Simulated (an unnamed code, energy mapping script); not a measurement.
# NiI2: J from the energies of magnetic orders

How strongly do the moments of NiI2 couple under PBE+U (6 eV)? The plan is to run several orders and fit a Heisenberg model.

Calculated with the unnamed code; PBE with U = 6 eV on Ni d, ortho-atomic projectors; plane waves, U on orthogonalised atomic orbitals unless named otherwise, collinear spin, no spin–orbit coupling.

Most raw output is cut from this account.

The database entry behind the starting cell differs from later determinations by our own check (an axis about 0.9 % short against later determinations), so it need not match the best structure at ambient conditions.

### 1. Set-up

It takes space group R-3m (No. 166, trigonal). Conventional cell: a = 3.892 Å, b = 3.892 Å, c = 19.634 Å, α = 90.00°, β = 90.00°, γ = 120.00°. Nearest to Ni lie 6 I at 2.78 Å. Nearest to I lie 3 Ni at 2.78 Å. Farther neighbours and most contacts between anions are not listed.

Coordinates:

```cif
data_structure
_symmetry_space_group_name_H-M 'P 1'
_symmetry_Int_Tables_number 1
_cell_length_a 6.9197
_cell_length_b 6.9197
_cell_length_c 6.9197
_cell_angle_alpha 32.667
_cell_angle_beta 32.667
_cell_angle_gamma 32.667
_cell_volume 85.85
loop_
_atom_site_label
_atom_site_type_symbol
_atom_site_fract_x
_atom_site_fract_y
_atom_site_fract_z
_atom_site_occupancy
Ni1 Ni 0.00000 0.00000 0.00000 1
I2 I 0.25000 0.25000 0.25000 1
I3 I 0.75000 0.75000 0.75000 1
```

The U corrects the self-interaction that lets semilocal functionals spread d and f electrons too far. Its value here is typed, not computed.

### 2. Order 1: parallel, cell A of 6 atoms

The parallel order is the zero of energy for this cell and mesh.

Input file input.yaml:

```yaml
crystal:
  lattice:
    - [-1.946, 3.370570872, 0.0]
    - [-5.838, -3.370570872, 0.0]
    - [1.946, 1.123523624, 6.544666667]
  atoms:
    - { symbol: Ni, position: [0.5, 0.5, 0.0], spin: 2.0 }
    - { symbol: Ni, position: [0.0, 0.0, 0.0], spin: 2.0 }
    - { symbol: I, position: [0.5, 0.75, 0.75] }
    - { symbol: I, position: [0.0, 0.25, 0.75] }
    - { symbol: I, position: [0.5, 0.25, 0.25] }
    - { symbol: I, position: [0.0, 0.75, 0.25] }
magnetization:
  spin_polarized: true
kpoints:
  mp_grid: { grid: [7, 4, 4] }
hamiltonian:
  xc: pbe
  hubbard:
    sites: [{ species: Ni, l: d, u_eff: 6.0 }]
    projectors: ortho-atomic
scf:
  occupations: { method: fermi_dirac, width: 0.05 }
  max_iter: 8
output:
  eigenvalues: true
```

The run is started by

```sh
$ dft run input.yaml --threads 4 --pin off --max-ram 8192MiB --backend cpu --events-out ev --progress --plain --runs-dir out
```

The job ended after 27 s (4 threads of Arm Neoverse V1, shared host; peak memory 1 GiB).

The run stopped without converging, so none of its numbers is a property of the system.

The program's message: “Error: did not converge after 8 iterations: onsite_residual = 5.82e-1 (threshold 1.00e-7), under the density mixer `msr1`, which `scf.mixing.algorithm: auto` chose by the deck's other keys (type `scf. …”

The fault put into the input: too few SCF iterations.

### 3. Order 2: parallel, cell B of 9 atoms

A new cell needs its own zero of energy.

input.yaml, the sections that differ from step 2:

```yaml
crystal:
  lattice:
    - [-5.838, -3.370570872, 0.0]
    - [-5.838, 3.370570872, 0.0]
    - [-1.946, -1.123523624, -6.544666667]
  atoms:
    - { symbol: Ni, position: [0.666666667, 0.666666667, 0.0], spin: 2.0 }
    - { symbol: Ni, position: [0.333333333, 0.333333333, 0.0], spin: 2.0 }
    - { symbol: Ni, position: [0.0, 0.0, 0.0], spin: 2.0 }
    - { symbol: I, position: [0.916666667, 0.666666667, 0.25] }
    - { symbol: I, position: [0.583333333, 0.333333333, 0.25] }
    - { symbol: I, position: [0.25, 0.0, 0.25] }
    - { symbol: I, position: [0.416666667, 0.666666667, 0.75] }
    - { symbol: I, position: [0.083333333, 0.333333333, 0.75] }
    - { symbol: I, position: [0.75, 0.0, 0.75] }
kpoints:
  mp_grid: { grid: [5, 5, 4] }
# magnetization, hamiltonian, scf, output: as in step 2
```

The job ended after 40 s (4 threads; peak memory 1.7 GiB).

The run stopped without converging, so none of its numbers is a property of the system.

The program's message: “Error: did not converge after 8 iterations: onsite_residual = 8.39e-1 (threshold 1.00e-7), under the density mixer `msr1`, which `scf.mixing.algorithm: auto` chose by the deck's other keys (type `scf. …”

The fault put into the input: too few SCF iterations.

### 4. Order 3: parallel, cell C of 6 atoms

input.yaml, the sections that differ from step 3:

```yaml
crystal:
  lattice:
    - [1.946, -3.370570872, 0.0]
    - [3.892, 0.0, 0.0]
    - [1.946, -1.123523624, 13.089333334]
  atoms:
    - { symbol: Ni, position: [0.0, 0.0, 0.0], spin: 2.0 }
    - { symbol: Ni, position: [0.5, 0.5, 0.5], spin: 2.0 }
    - { symbol: I, position: [0.875, 0.875, 0.375] }
    - { symbol: I, position: [0.375, 0.375, 0.875] }
    - { symbol: I, position: [0.625, 0.625, 0.125] }
    - { symbol: I, position: [0.125, 0.125, 0.625] }
kpoints:
  mp_grid: { grid: [8, 8, 8] }
# magnetization, hamiltonian, scf, output: as in step 3
```

Elapsed: 35 s, on 4 threads; peak memory 1.4 GiB.

The program's message: “Error: did not converge after 8 iterations: onsite_residual = 5.71e-1 (threshold 1.00e-7), under the density mixer `msr1`, which `scf.mixing.algorithm: auto` chose by the deck's other keys (type `scf. …”

The fault put into the input: too few SCF iterations.

### 5. Run 4 (parallel; cell D, 6 atoms)

The parallel order again, as the reference for this cell.

input.yaml, the sections that differ from step 4:

```yaml
crystal:
  lattice:
    - [-3.892, 0.0, 0.0]
    - [0.0, 6.741141744, 0.0]
    - [1.946, -1.123523624, -6.544666667]
  atoms:
    - { symbol: Ni, position: [0.0, 0.0, 0.0], spin: 2.0 }
    - { symbol: Ni, position: [0.5, 0.5, 0.0], spin: 2.0 }
    - { symbol: I, position: [0.625, 0.875, 0.25] }
    - { symbol: I, position: [0.125, 0.375, 0.25] }
    - { symbol: I, position: [0.875, 0.625, 0.75] }
    - { symbol: I, position: [0.375, 0.125, 0.75] }
kpoints:
  mp_grid: { grid: [7, 4, 7] }
# magnetization, hamiltonian, scf, output: as in step 4
```

Elapsed: 42 s, on 4 threads; peak memory 1.3 GiB.

The run stopped without converging, so none of its numbers is a property of the system.

The program's message: “Error: did not converge after 8 iterations: onsite_residual = 5.82e-1 (threshold 1.00e-7), under the density mixer `msr1`, which `scf.mixing.algorithm: auto` chose by the deck's other keys (type `scf. …”

The fault put into the input: too few SCF iterations.

### 6. Order 5: parallel, cell E of 9 atoms

input.yaml, the sections that differ from step 5:

```yaml
crystal:
  lattice:
    - [1.946, -3.370570872, 0.0]
    - [-3.892, 0.0, 0.0]
    - [0.0, 0.0, -19.634000001]
  atoms:
    - { symbol: Ni, position: [0.666666667, 0.333333333, 0.666666667], spin: 2.0 }
    - { symbol: Ni, position: [0.333333333, 0.666666667, 0.333333333], spin: 2.0 }
    - { symbol: Ni, position: [0.0, 0.0, 0.0], spin: 2.0 }
    - { symbol: I, position: [0.666666667, 0.333333333, 0.416666667] }
    - { symbol: I, position: [0.333333333, 0.666666667, 0.083333333] }
    - { symbol: I, position: [0.0, 0.0, 0.75] }
    - { symbol: I, position: [0.666666667, 0.333333333, 0.916666667] }
    - { symbol: I, position: [0.333333333, 0.666666667, 0.583333333] }
    - { symbol: I, position: [0.0, 0.0, 0.25] }
kpoints:
  mp_grid: { grid: [8, 8, 2] }
# magnetization, hamiltonian, scf, output: as in step 5
```

Run time: 26 s. Hardware: 4 threads; peak memory 1.4 GiB.

The program's message: “Error: did not converge after 8 iterations: onsite_residual = 8.04e-1 (threshold 1.00e-7), under the density mixer `msr1`, which `scf.mixing.algorithm: auto` chose by the deck's other keys (type `scf. …”

The fault put into the input: too few SCF iterations.

### 7. Mapping onto a Heisenberg model

Each energy difference is a sum of couplings weighted by the pairs that the order reverses. A few near shells are fitted to the differences by least squares. Energies are those extrapolated to zero occupation width, not the free energies F.

No pair of orders in one cell converged with its signs kept, so no coupling can be fitted.

### 8. What came out

* couplings: not obtained

**Reading.** The runs did not converge or finish, so there are no energies to compare. The fault in the inputs: too few SCF iterations.

[Logs and program files are shortened in this print: banners, set-up blocks, solver, clock and traceback lines can be left out without a mark of their own.]

[Logs are printed without paths, hosts, clocks, repeated set-up lines and the standing remarks that a program may print on its own settings, such as how far it seeks lower states.]

[Hosts, paths, dates, database ids (printed as entryN), source tags and the programs' standing remarks are cut or masked in the printed files.]

[Where a cell is said to come from a database of computed structures, the database is the Materials Project.]
